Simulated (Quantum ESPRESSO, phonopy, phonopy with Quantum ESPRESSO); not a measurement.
Computed results, one entry a study.

```cif
data_alp
_symmetry_space_group_name_H-M 'F-43m'
_symmetry_Int_Tables_number 216
_cell_length_a 5.4265
_cell_length_b 5.4265
_cell_length_c 5.4265
_cell_angle_alpha 90.000
_cell_angle_beta 90.000
_cell_angle_gamma 90.000
_cell_volume 159.80
loop_
_atom_site_label
_atom_site_type_symbol
_atom_site_symmetry_multiplicity
_atom_site_Wyckoff_symbol
_atom_site_fract_x
_atom_site_fract_y
_atom_site_fract_z
_atom_site_occupancy
Al1 Al 4 a 0.00000 0.00000 0.00000 1
P1 P 4 d 0.25000 0.25000 0.75000 1
_calc_subject 'Grüneisen parameters and expansion of AlP (F-43m)'
_calc_method 'DFT LDA, scalar-relativistic, plane waves, PseudoDojo norm-conserving pseudopotentials'
_calc_program 'Quantum ESPRESSO 7.5, phonopy with Quantum ESPRESSO 4.10.0 / 7.5 and phonopy 4.10.0'
_calc_settings_of_one_run 'cutoff 48 Ry, 6×6×6 k-mesh, fixed occupations, 2×2×2 supercell, supercell k mesh 3×3×3, displacement 0.02 Å'
_calc_notes 'The database entry behind the starting cell differs from later determinations by our own check (0.1 to 0.3 % short, probably kX units). The q-mesh is coarse, and the expansion can converge slowly with it.'
_calc_volume_expansion_coefficient_at_300_k '6.08 1e-6/K'
_calc_isothermal_bulk_modulus_at_300_k '86.05 GPa'
_calc_c_p_at_300_k '20.55 J/mol-atom/K'
_calc_grueneisen_parameter_at_300_k '0.308'
_calc_mean_mode_grueneisen_parameter_at_300_k '0.284'
```

Measured cost of this study's runs, whether or not they are used above (LDA, AlP, cutoff 48 Ry), on shared hosts:

| program | run | atoms | k-mesh | supercell | hardware | runs | wall time |
| --- | --- | --- | --- | --- | --- | --- | --- |
| Quantum ESPRESSO's pw.x | SCF | 2 | 6×6×6 | – | 8 MPI ranks of Arm Neoverse V1 | 1 | 1.3 s |
| Quantum ESPRESSO's pw.x | cell relaxation | 2 | 8×8×8 | – | 8 MPI ranks of Arm Neoverse V1 | 1 | 4.9 s |
| Quantum ESPRESSO's pw.x | SCF | 2 | 8×8×8 | – | 8 MPI ranks of Arm Neoverse V1 | 6 | 1.6 to 2.2 s each |
| Quantum ESPRESSO's ph.x | phonons by linear response | 2 | 8×8×8 | – | 8 MPI ranks of Arm Neoverse V1 | 6 | 8.9 to 17 s each |
| Quantum ESPRESSO's pw.x | SCF | 16 in the unit cell | 3×3×3 | 2×2×2 | 4 MPI ranks of Arm Neoverse V1 | 7 | 49 to 87 s each |

Each time is that of one step. Some steps read the files of earlier runs, which need not all be listed here.

[Logs are printed without paths, hosts, clocks, repeated set-up lines and the standing remarks that a program may print on its own settings, such as how far it seeks lower states.]

[Hosts, paths, dates, database ids (printed as entryN), source tags and the programs' standing remarks are cut or masked in the printed files.]

[A step with changed settings may run another functional than the one named; its input shows which.]
